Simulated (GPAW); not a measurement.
# Core-hole calculation of the O K edge in LiMnO2 (C2/m)

What does one-electron theory with a core hole give for the O K edge of LiMnO2 (C2/m)?

Calculated with GPAW 26.7.0; X-ray absorption from dipole matrix elements to empty bands, plane-wave PAW LDA+U.

### 1. Set-up

Symmetry: C2/m, No. 12, monoclinic system. Conventional cell: a = 5.441 Å, b = 2.810 Å, c = 5.358 Å, α = 90.00°, β = 116.23°, γ = 90.00°. Nearest to Mn lie 6 O at 1.92 to 2.33 Å. Nearest to O lie 3 Mn at 1.92 to 2.33 Å and 3 Li at 2.09 to 2.26 Å. Nearest to Li lie 6 O at 2.09 to 2.26 Å. Farther neighbours and most contacts between anions are not listed.

### 2. Ground state of the crystal

The ground state comes first: it tells whether the system has a gap, which decides how the excited electron is treated.

The input, scf.py:

```python
import numpy as np
from ase import Atoms
from ase.parallel import parprint, paropen
from gpaw import GPAW, PW, FermiDirac, Mixer, MixerDif, setup_paths
from gpaw.test import gen
setup_paths.insert(0, '.')
gen('O', name='nch1s', xcname='LDA', corehole=(1, 0, 0), write_xml=True)
from gpaw.mpi import world
world.barrier()

atoms = Atoms('Mn2O4Li2',
    cell=[[5.4407413, 0, 0],
     [0.35268205, 1.40493724, 4.80625565],
     [0.35268205, -1.40493724, 4.80625565]],
    scaled_positions=[[0, 0, 0],
     [0.5, 0.5, 0.5],
     [0.89051023, 0.38311731, 0.38311731],
     [0.39051023, 0.88311731, 0.88311731],
     [0.60948977, 0.11688269, 0.11688269],
     [0.10948977, 0.61688269, 0.61688269],
     [0.25, 0.25, 0.25],
     [0.75, 0.75, 0.75]],
    magmoms=[4.0, -4.0, 0.0, 0.0, 0.0, 0.0, 0.0, 0.0],
    pbc=True)
atoms.calc = calc = GPAW(legacy_gpaw=True, mode=PW(500, force_complex_dtype=True), xc='LDA', setups={'Mn': ':d,4', 2: 'nch1s'},
    kpts={'size': (4, 8, 8), 'gamma': True}, occupations=FermiDirac(0.05),
    charge=0, mixer=MixerDif(0.05, 8, 50), maxiter=150,
    convergence={'density': 0.0001, 'eigenstates': 1e-6}, txt='scf.txt')
energy = atoms.get_potential_energy() + calc.get_reference_energy()
ef = calc.get_fermi_level()
out = dict(energy=energy, fermi=ef, forces=atoms.get_forces().tolist(), magmoms=atoms.get_magnetic_moments().tolist())
parprint(f'all-electron energy {energy:.4f} eV, Fermi level {ef:.4f} eV')
ev = np.array([[calc.get_eigenvalues(k, s) for k in range(len(calc.get_ibz_k_points()))] for s in range(calc.get_number_of_spins())])
out['homo'], out['lumo'], out['counts'] = ev[ev < ef].max(), ev[ev > ef].min(), sorted(set((ev < ef).sum((0, 2)).tolist()))
out['filled'] = (ev[:, 0] < ef).sum(1).tolist()
import json
with paropen('out.json', 'w') as f:
    json.dump(out, f)
```

Run with:

```bash
> OMP_NUM_THREADS=1 mpirun -n 4 gpaw python scf.py
```

Numbers of over 12 decimals in the logs are rounded to 6 here.

The program printed:

```text
Input parameters:
  convergence: {density: 0.0001,
                eigenstates: 1e-06}
  kpts: {gamma: True,
         size: (4, 8, 8)}
  maxiter: 150
  mixer: {backend: pulay,
          beta: 0.05,
          method: difference,
          nmaxold: 8,
          weight: 50}
  mode: {ecut: 500.0,
         force_complex_dtype: True,
         name: pw}
  occupations: {fixmagmom: False,
                name: fermi-dirac,
                width: 0.05}
  setups: {2: nch1s,
           Mn: :d,4}

Initialize ...

[... PAW data sets ...]

Reference energy: -71421.793813  # eV

Spin-polarized calculation.
Initial magnetic moment: 0.000000

[... convergence settings ...]
Symmetries present (total): 2
  [... symmetry matrices ...]

256 k-points: 4 x 8 x 8 Monkhorst-Pack grid + [1/8,1/16,1/16]
78 k-points in the irreducible part of the Brillouin zone
       k-points in crystal coordinates                weights
   0:     0.00000000    0.00000000    0.00000000          1/256
   1:     0.00000000    0.12500000   -0.12500000          2/256
   2:     0.00000000    0.12500000    0.00000000          4/256
   3:     0.00000000    0.12500000    0.12500000          2/256
   4:     0.00000000    0.25000000   -0.25000000          2/256
   5:     0.00000000    0.25000000   -0.12500000          4/256
   6:     0.00000000    0.25000000    0.00000000          4/256
   7:     0.00000000    0.25000000    0.12500000          4/256
   8:     0.00000000    0.25000000    0.25000000          2/256
   9:     0.00000000    0.37500000   -0.37500000          2/256
          ...
  77:     0.50000000    0.50000000    0.50000000          1/256

Wave functions: Plane wave expansion
  Cutoff energy: 500.000 eV
  Number of coefficients (min, max): 1846, 1882
  Pulay-stress correction: 0.000000 eV/Ang^3 (de/decut=0.000000)
  Using FFTW library
  Wavefunction extrapolation:
    Improved wavefunction reuse through dual PAW basis

Occupation numbers: Fermi-Dirac:
  width: 0.0500  # eV

Eigensolver
   Davidson(niter=2)

Densities:
  Coarse grid: 30*27*27 grid
  Fine grid: 60*54*54 grid
  Total Charge: 0.000000

Density mixing:
  Method: difference
  Backend: pulay
  Linear mixing parameter: 0.05
  old densities: 8
  Width of damping distribution: 1.1
  Damping of long wavelength oscillations: 50

[... Hamiltonian set-up ...]
Number of atoms: 8
Number of atomic orbitals: 50
Number of bands in calculation: 38
Number of valence electrons: 56
Bands to converge: occupied

... initialized

Initializing position-dependent things.

Density initialized from atomic densities
Creating initial wave functions:
  38 bands from LCAO basis set

             O

                  Li
         O

              Mn
                   O

           Li
               O

       Mn

Atomic positions and initial magnetic moments

Positions:
   0 Mn     0.000000    0.000000    0.000000    ( 0.0000,  0.0000,  4.0000)
   1 Mn     3.073053    0.000000    4.806256    ( 0.0000,  0.0000, -4.0000)
   2 O      5.115273    0.000000    3.682719    ( 0.0000,  0.0000,  0.0000)
   3 O      2.747584   -0.000000    8.488975    ( 0.0000,  0.0000,  0.0000)
   4 O      3.398521   -0.000000    1.123536    ( 0.0000,  0.0000,  0.0000)
   5 O      1.030832    0.000000    5.929792    ( 0.0000,  0.0000,  0.0000)
   6 Li     1.536526    0.000000    2.403128    ( 0.0000,  0.0000,  0.0000)
   7 Li     4.609579    0.000000    7.209383    ( 0.0000,  0.0000,  0.0000)

Unit cell:
           periodic     x           y           z      points  spacing
  1. axis:    yes    5.440741    0.000000    0.000000    30     0.1809
  2. axis:    yes    0.352682    1.404937    4.806256    27     0.0999
  3. axis:    yes    0.352682   -1.404937    4.806256    27     0.0999

  Lengths:   5.440741   5.019793   5.019793
  Angles:   32.506025  85.971178  85.971178

Effective grid spacing dv^(1/3) = 0.1498

iter:   1   -62.234177                   +0.0000
iter:   2   -62.089848   -0.79  -1.06    +0.0000
iter:   3   -59.543963   -0.55  -1.11    +0.0000
iter:   4   -59.550801   -2.04  -1.43    +0.0000
iter:   5   -61.847464   -0.97  -1.43    +0.0000
iter:   6   -59.488947   -0.89  -1.37    +0.0000
iter:   7   -59.499270   -2.06  -2.00    +0.0000
iter:   8   -59.501519c  -1.97  -2.00    +0.0000
iter:   9   -59.436192   -2.67  -2.20    +0.0000
iter:  10   -59.436607   -3.96  -3.04    +0.0000
iter:  11   -59.436395c  -4.54  -3.10    -0.0000
iter:  12   -59.436564c  -5.08  -3.58    -0.0000
iter:  13   -59.436572c  -5.11  -3.55    -0.0000
iter:  14   -59.436526c  -5.82  -3.53    -0.0000
iter:  15   -59.436532c  -6.45c -4.49c   -0.0000

Converged after 15 iterations.

Dipole moment: (0.000000, 0.000000, -0.000000) |e|*Ang

Total magnetic moment: (0.000000, 0.000000, -0.000000)
Local magnetic moments:
   0 Mn ( 0.000000,  0.000000,  3.714429)
   1 Mn ( 0.000000,  0.000000, -3.714433)
   2 O  ( 0.000000,  0.000000, -0.033330)
   3 O  ( 0.000000,  0.000000,  0.033329)
   4 O  ( 0.000000,  0.000000,  0.033329)
   5 O  ( 0.000000,  0.000000, -0.033330)
   6 Li ( 0.000000,  0.000000,  0.000000)
   7 Li ( 0.000000,  0.000000,  0.000000)

Energy contributions relative to reference atoms: (reference = -71421.793813)

Kinetic:        +57.896720
Potential:      -53.399964
External:        +0.000000
XC:             -64.063740
Entropy (-ST):   -0.000000
Local:           +0.130453
SIC:             +0.000000
--------------------------
Free energy:    -59.436532
Extrapolated:   -59.436532

Spin contamination: 4.008161 electrons
Showing only first 2 kpts
                      Up                     Down
 Kpt  Band  Eigenvalues  Occupancy  Eigenvalues  Occupancy
  0    26      3.60876    1.00000      3.60876    1.00000
  0    27      4.47419    1.00000      4.47416    1.00000
  0    28      7.46107    0.00000      7.46105    0.00000
  0    29      7.93413    0.00000      7.93418    0.00000

  1    26      3.74102    1.00000      3.74102    1.00000
  1    27      4.22927    1.00000      4.22924    1.00000
  1    28      6.99440    0.00000      6.99437    0.00000
  1    29      8.75971    0.00000      8.75976    0.00000

Fermi level: 5.70476

Gap: 2.093 eV
Transition (v -> c):
  (s=0, k=20, n=27, [0.00, 0.50, 0.50]) -> (s=1, k=9, n=28, [0.00, 0.38, -0.38])
Direct/indirect transitions are different
Direct gap: 2.349 eV
Transition at: (s=0->1, k=9, n=27, [0.00, 0.38, -0.38])

Forces in eV/Ang:
  0 Mn    0.00000    0.00000    0.00000
  1 Mn    0.00000    0.00000    0.00000
  2 O    -0.01653    0.00000    0.17764
  3 O    -0.01655    0.00000    0.17764
  4 O     0.01655    0.00000   -0.17764
  5 O     0.01653    0.00000   -0.17764
  6 Li    0.00000    0.00000    0.00001
  7 Li   -0.00000    0.00000   -0.00001
Scalar-relativistic atomic LDA calculation for O (Oxygen, Z=8)
Core hole in 1s state (1s occupation: 2.0)
300 radial gridpoints.
|------------------------------------------------|
|------------------------------------------------|
[... the atom generator's iteration count ...]

Energy contributions:
-------------------------
Kinetic:      +74.266897
XC:            -7.772280
Potential:   -141.018865
-------------------------
Total:        -74.524248

state      eigenvalue         ekin         rmax
-----------------------------------------------
1s^2.0 :   -18.772897    28.821965        0.130
2s^2.0 :    -0.872866     3.204810        0.874
2p^4.0 :    -0.337925     2.553337        0.813
-----------------------------------------------
(units: Bohr and Hartree)

Generating PAW setup
Kinetic energy of the core from tauc = 57.689706
Cutoffs:
rc(s)=1.300
rc(p)=1.130
rc(d)=1.170
rc(vbar)=1.300
rc(comp)=1.260
rc(nct)=1.300

Kinetic energy of the core states: 57.643930
Charge: 0.0
Core electrons: 2.0
Valence electrons: 6.0
Pseudo-core charge: 0.000776
Shape function alpha=6.299
Pseudo-electron charge 5.666261
state    eigenvalue         norm
--------------------------------
2s(2) :    -0.872866     1.079797
*s    :     0.127134
2p(4) :    -0.337925     0.876472
*p    :     0.662075
*d    :     0.000000
--------------------------------

Diagonalizing with gridspacing h=0.050

state   all-electron     PAW
-------------------------------
2s:      -0.872866    -0.873954
2p:      -0.337925    -0.341740
*d:                    0.050276
*f:                    0.077289
-------------------------------
all-electron energy -71481.2303 eV, Fermi level 5.7048 eV
```

Wall time 1.8 min (4 MPI ranks of Intel Xeon 6975P-C (Granite Rapids), shared host); peak memory 0.38 GiB; 7.3 min of CPU time.

The mesh shows a gap of 2.09 eV, so the hole is first treated in a charged cell, without the excited electron.

Site moments (μB): 3.71, -3.71, -0.03, 0.03, 0.03, -0.03, 0.00, 0.00.

### 3. Spectrum without a core hole, O atom 3

This cheap baseline ignores the attraction of the hole: it shows the absorber's empty states as they are in the ground state. The data set with a hole of occupation 0 only carries the core orbital.

The absorber has 2 Mn at 1.92 Å, 2 Li at 2.09 Å, 1 Li at 2.26 Å and 1 Mn at 2.33 Å (distorted octahedral, site symmetry m).

The input, xas.py:

```python
import numpy as np
from ase import Atoms
from ase.parallel import parprint, paropen
from gpaw import GPAW, PW, FermiDirac, Mixer, MixerDif, setup_paths
from gpaw.test import gen
setup_paths.insert(0, '.')
gen('O', name='nch1s', xcname='LDA', corehole=(1, 0, 0), write_xml=True)
from gpaw.mpi import world
world.barrier()

atoms = Atoms('Mn2O4Li2',
    cell=[[5.4407413, 0, 0],
     [0.35268205, 1.40493724, 4.80625565],
     [0.35268205, -1.40493724, 4.80625565]],
    scaled_positions=[[0, 0, 0],
     [0.5, 0.5, 0.5],
     [0.89051023, 0.38311731, 0.38311731],
     [0.39051023, 0.88311731, 0.88311731],
     [0.60948977, 0.11688269, 0.11688269],
     [0.10948977, 0.61688269, 0.61688269],
     [0.25, 0.25, 0.25],
     [0.75, 0.75, 0.75]],
    magmoms=[4.0, -4.0, 0.0, 0.0, 0.0, 0.0, 0.0, 0.0],
    pbc=True)
atoms.calc = calc = GPAW(legacy_gpaw=True, mode=PW(500, force_complex_dtype=True), xc='LDA', setups={'Mn': ':d,4', 2: 'nch1s'},
    kpts={'size': (4, 8, 8), 'gamma': True}, occupations=FermiDirac(0.02),
    charge=0, mixer=MixerDif(0.05, 8, 50), maxiter=150,
    convergence={'density': 0.0001, 'eigenstates': 1e-6}, txt='scf.txt')
energy = atoms.get_potential_energy() + calc.get_reference_energy()
ef = calc.get_fermi_level()
out = dict(energy=energy, fermi=ef, forces=atoms.get_forces().tolist(), magmoms=atoms.get_magnetic_moments().tolist())
parprint(f'all-electron energy {energy:.4f} eV, Fermi level {ef:.4f} eV')
ev = np.array([[calc.get_eigenvalues(k, s) for k in range(len(calc.get_ibz_k_points()))] for s in range(calc.get_number_of_spins())])
out['homo'], out['lumo'], out['counts'] = ev[ev < ef].max(), ev[ev > ef].min(), sorted(set((ev < ef).sum((0, 2)).tolist()))
out['filled'] = (ev[:, 0] < ef).sum(1).tolist()

from ase.units import Ha
from gpaw.xas import dipole_matrix_elements
nb = int(calc.get_number_of_electrons() / 2) + 57
top, nb = nb, nb + 8 + nb // 12
nscf = calc.fixed_density(kpts={'size': (3, 6, 6), 'gamma': True}, nbands=nb,
    convergence={'bands': top, 'eigenstates': 5e-3}, maxiter=60, txt='nscf.txt')
cell = atoms.cell.array
ops = [cell.T @ U.T @ np.linalg.inv(cell.T) for U in nscf.wfs.kd.symmetry.op_scc]
filled = [28, 28]  # bands filled in the ground state, by spin
E = np.arange(-25, 34, 0.1)
fwhm = np.interp(E, [4, 25], [0.9, 3.5])
Y, X, zero, highest = 0, 0, 1e9, 1e9
for spin in range(nscf.get_number_of_spins()):
    wfs = nscf.wfs
    mine = wfs.bd.get_slice()  # this rank's bands
    A = dipole_matrix_elements(wfs.setups[2])
    eps = np.zeros((wfs.kd.nibzkpts, nb))
    d = np.zeros((3, A.shape[1], wfs.kd.nibzkpts, nb), complex)
    for kpt in wfs.kpt_u:
        if kpt.s == spin and 2 in kpt.P_ani:
            eps[kpt.k, mine] = kpt.eps_n * Ha
            d[:, :, kpt.k, mine] = (kpt.weight * wfs.nspins / 2) ** 0.5 * np.inner(A, kpt.P_ani[2])
    world.sum(eps)
    world.sum(d)
    T = np.einsum('amkn,bmkn->abkn', d, d.conj()).real
    T = sum(np.einsum('ai,ijkn,bj->abkn', R, T, R) for R in ops) / len(ops)
    empty = np.ones_like(eps, bool) & (np.arange(nb) >= filled[spin])
    zero, highest = min(zero, eps[empty].min()), min(highest, eps[:, top - 1].min())
    lines = [(eps, T, empty)] if spin == 0 else lines + [(eps, T, empty)]
for eps, T, empty in lines:
    f = np.einsum('aakn->akn', T).reshape(3, -1)
    x = eps.ravel() - zero
    w = np.interp(x, E, fwhm) / 2.35482
    g = np.exp(-0.5 * ((E[:, None] - x) / w) ** 2) / (w * (2 * np.pi) ** 0.5)
    Y = Y + (f * empty.ravel()) @ g.T
    X = X + (f * ~empty.ravel()) @ g.T
out.update(E=E.round(2).tolist(), xas=Y.tolist(), xes=X.tolist(), zero=zero, valid=highest - zero, nk=len(eps), nb=nb)
for i in range(0, len(E), 10):
    parprint(f'{E[i]:7.2f}', *(f'{v:10.3e}' for v in Y[:, i]))
import json
with paropen('out.json', 'w') as f:
    json.dump(out, f)
```

Run with:

```bash
> OMP_NUM_THREADS=1 mpirun -n 4 gpaw python xas.py
```

The program printed:

```text
Input parameters:
  convergence: {density: 0.0001,
                eigenstates: 1e-06}
  kpts: {gamma: True,
         size: (4, 8, 8)}
  maxiter: 150
  mixer: {backend: pulay,
          beta: 0.05,
          method: difference,
          nmaxold: 8,
          weight: 50}
  mode: {ecut: 500.0,
         force_complex_dtype: True,
         name: pw}
  occupations: {fixmagmom: False,
                name: fermi-dirac,
[...]
2s:      -0.872866    -0.873954
2p:      -0.337925    -0.341740
*d:                    0.050276
*f:                    0.077289
-------------------------------
all-electron energy -71481.2303 eV, Fermi level 5.4614 eV
 -25.00 7.456e-252 4.903e-252 7.561e-252
 -24.00 4.207e-242 2.718e-242 4.246e-242
 -23.00 1.516e-232 9.611e-233 1.518e-232
 -22.00 3.486e-223 2.169e-223 3.453e-223
[...]
32.00  1.688e-04  1.976e-04  1.286e-04
  33.00  1.407e-04  1.667e-04  1.101e-04
[key lines of the parts left out:]
Converged after 15 iterations.
Dipole moment: (0.000000, 0.000000, -0.000000) |e|*Ang
Free energy:    -59.436532
Fermi level: 5.46144
```

Elapsed: 2.9 min, on 4 MPI ranks; peak memory 0.55 GiB; 12 min of CPU time.

The O K spectrum, O atom 3, no core hole (energy from the lowest empty level; intensity scaled to a mean of 1 over the first 20 eV; polarised curves are means over the symmetry-equivalent atoms):

```
E (eV)  isotropic  ε ∥ x  ε ∥ y  ε ∥ z
  -2.0       0.00   0.00   0.00   0.00
  -1.5       0.00   0.00   0.00   0.00
  -1.0       0.01   0.01   0.02   0.02
  -0.5       0.27   0.14   0.34   0.32
   0.0       1.11   0.54   1.49   1.32
   0.5       1.19   0.47   1.88   1.22
   1.0       0.65   0.34   1.00   0.61
   1.5       0.85   1.05   0.57   0.93
   2.0       1.32   1.99   0.76   1.22
   2.5       1.39   1.94   1.09   1.16
   3.0       1.14   0.97   1.47   0.97
   3.5       0.49   0.25   0.75   0.45
   4.0       0.10   0.10   0.12   0.10
   4.5       0.17   0.22   0.14   0.15
   5.0       0.37   0.41   0.34   0.35
   5.5       0.59   0.68   0.55   0.56
   6.0       0.86   1.05   0.76   0.79
   6.5       1.07   1.30   0.87   1.04
   7.0       1.17   1.42   0.90   1.18
   7.5       1.27   1.66   0.91   1.25
   8.0       1.40   2.00   0.91   1.28
   8.5       1.49   2.16   0.99   1.33
   9.0       1.61   2.05   1.26   1.52
   9.5       1.89   1.95   1.79   1.93
  10.0       2.23   1.98   2.43   2.29
  10.5       2.39   1.97   2.87   2.32
  11.0       2.25   1.82   2.89   2.03
  11.5       1.90   1.54   2.52   1.65
  12.0       1.54   1.21   2.05   1.36
  12.5       1.25   0.93   1.61   1.20
  13.0       1.03   0.74   1.22   1.15
  13.5       0.90   0.63   0.89   1.18
  14.0       0.82   0.57   0.69   1.19
  14.5       0.75   0.54   0.60   1.10
  15.0       0.66   0.51   0.55   0.91
  15.5       0.57   0.47   0.52   0.71
  16.0       0.51   0.43   0.52   0.57
  16.5       0.49   0.40   0.58   0.49
  17.0       0.51   0.37   0.68   0.47
  17.5       0.53   0.36   0.75   0.47
  18.0       0.52   0.34   0.75   0.47
  18.5       0.48   0.31   0.68   0.44
  19.0       0.43   0.29   0.58   0.41
  19.5       0.38   0.28   0.48   0.38
  20.0       0.35   0.28   0.41   0.35
  20.5       0.34   0.30   0.39   0.33
  21.0       0.36   0.33   0.40   0.34
  21.5       0.38   0.37   0.42   0.35
  22.0       0.41   0.41   0.43   0.38
  22.5       0.43   0.45   0.43   0.40
  23.0       0.44   0.49   0.42   0.42
  23.5       0.45   0.52   0.40   0.44
  24.0       0.46   0.55   0.38   0.44
  24.5       0.47   0.58   0.37   0.45
  25.0       0.48   0.62   0.36   0.46
  25.5       0.51   0.68   0.35   0.49
  26.0       0.55   0.76   0.36   0.55
  26.5       0.62   0.86   0.37   0.63
  27.0       0.71   0.96   0.41   0.75
  27.5       0.80   1.07   0.46   0.87
  28.0       0.90   1.16   0.55   0.99
  28.5       0.98   1.22   0.65   1.08
  29.0       1.05   1.24   0.77   1.12
  29.5       1.08   1.23   0.90   1.12
  30.0       1.09   1.19   1.01   1.07
  30.5       1.07   1.14   1.09   0.99
  31.0       1.03   1.08   1.14   0.89
  31.5       0.98   1.01   1.14   0.79
  32.0       0.91   0.94   1.09   0.71
```

Main maxima below 24 eV (height): 0.3 eV (1.33), 2.3 eV (1.41) and 10.5 eV (2.39). A K edge sees empty p states; the first features are O p mixed into the empty d states of the Mn neighbours, and the broad ones above probably into the cations' higher empty bands.

The same matrix elements for filled bands give the O K emission of O atom 3 (ground-state approximation; energy from the lowest empty level, largest value 1):

```
E (eV)  emission
-24.00      0.00
-23.25      0.00
-22.50      0.00
-21.75      0.00
-21.00      0.00
-20.25      0.00
-19.50      0.00
-18.75      0.00
-18.00      0.00
-17.25      0.00
-16.50      0.00
-15.75      0.00
-15.00      0.00
-14.25      0.00
-13.50      0.00
-12.75      0.00
-12.00      0.00
-11.25      0.00
-10.50      0.00
 -9.75      0.00
 -9.00      0.06
 -8.25      0.20
 -7.50      0.39
 -6.75      0.63
 -6.00      0.67
 -5.25      0.67
 -4.50      0.93
 -3.75      0.90
 -3.00      0.50
 -2.25      0.22
 -1.50      0.01
 -0.75      0.00
  0.00      0.00
  0.75      0.00
  1.50      0.00
  2.25      0.00
  3.00      0.00
```

Emission maxima: -4.2 eV (1.00).

(Part 1 of 3 ends here.)

[Banner, clock and machine lines of the logs are left out without a mark of their own.]

[Logs are printed without paths, hosts, clocks, repeated set-up lines and the standing remarks that a program may print on its own settings, such as how far it seeks lower states.]

[Hosts, paths, dates, database ids (printed as entryN), source tags and the programs' standing remarks are cut or masked in the printed files.]

[Lists of maxima count a maximum above −3 eV only where it reaches 4 % of the highest in the window and stands out from its surroundings by 2 % of it (1.5 % where it reaches 55 %); shoulders and weaker maxima are passed over, and of the rest the first, up to two pre-edge ones and the few strongest are named.]
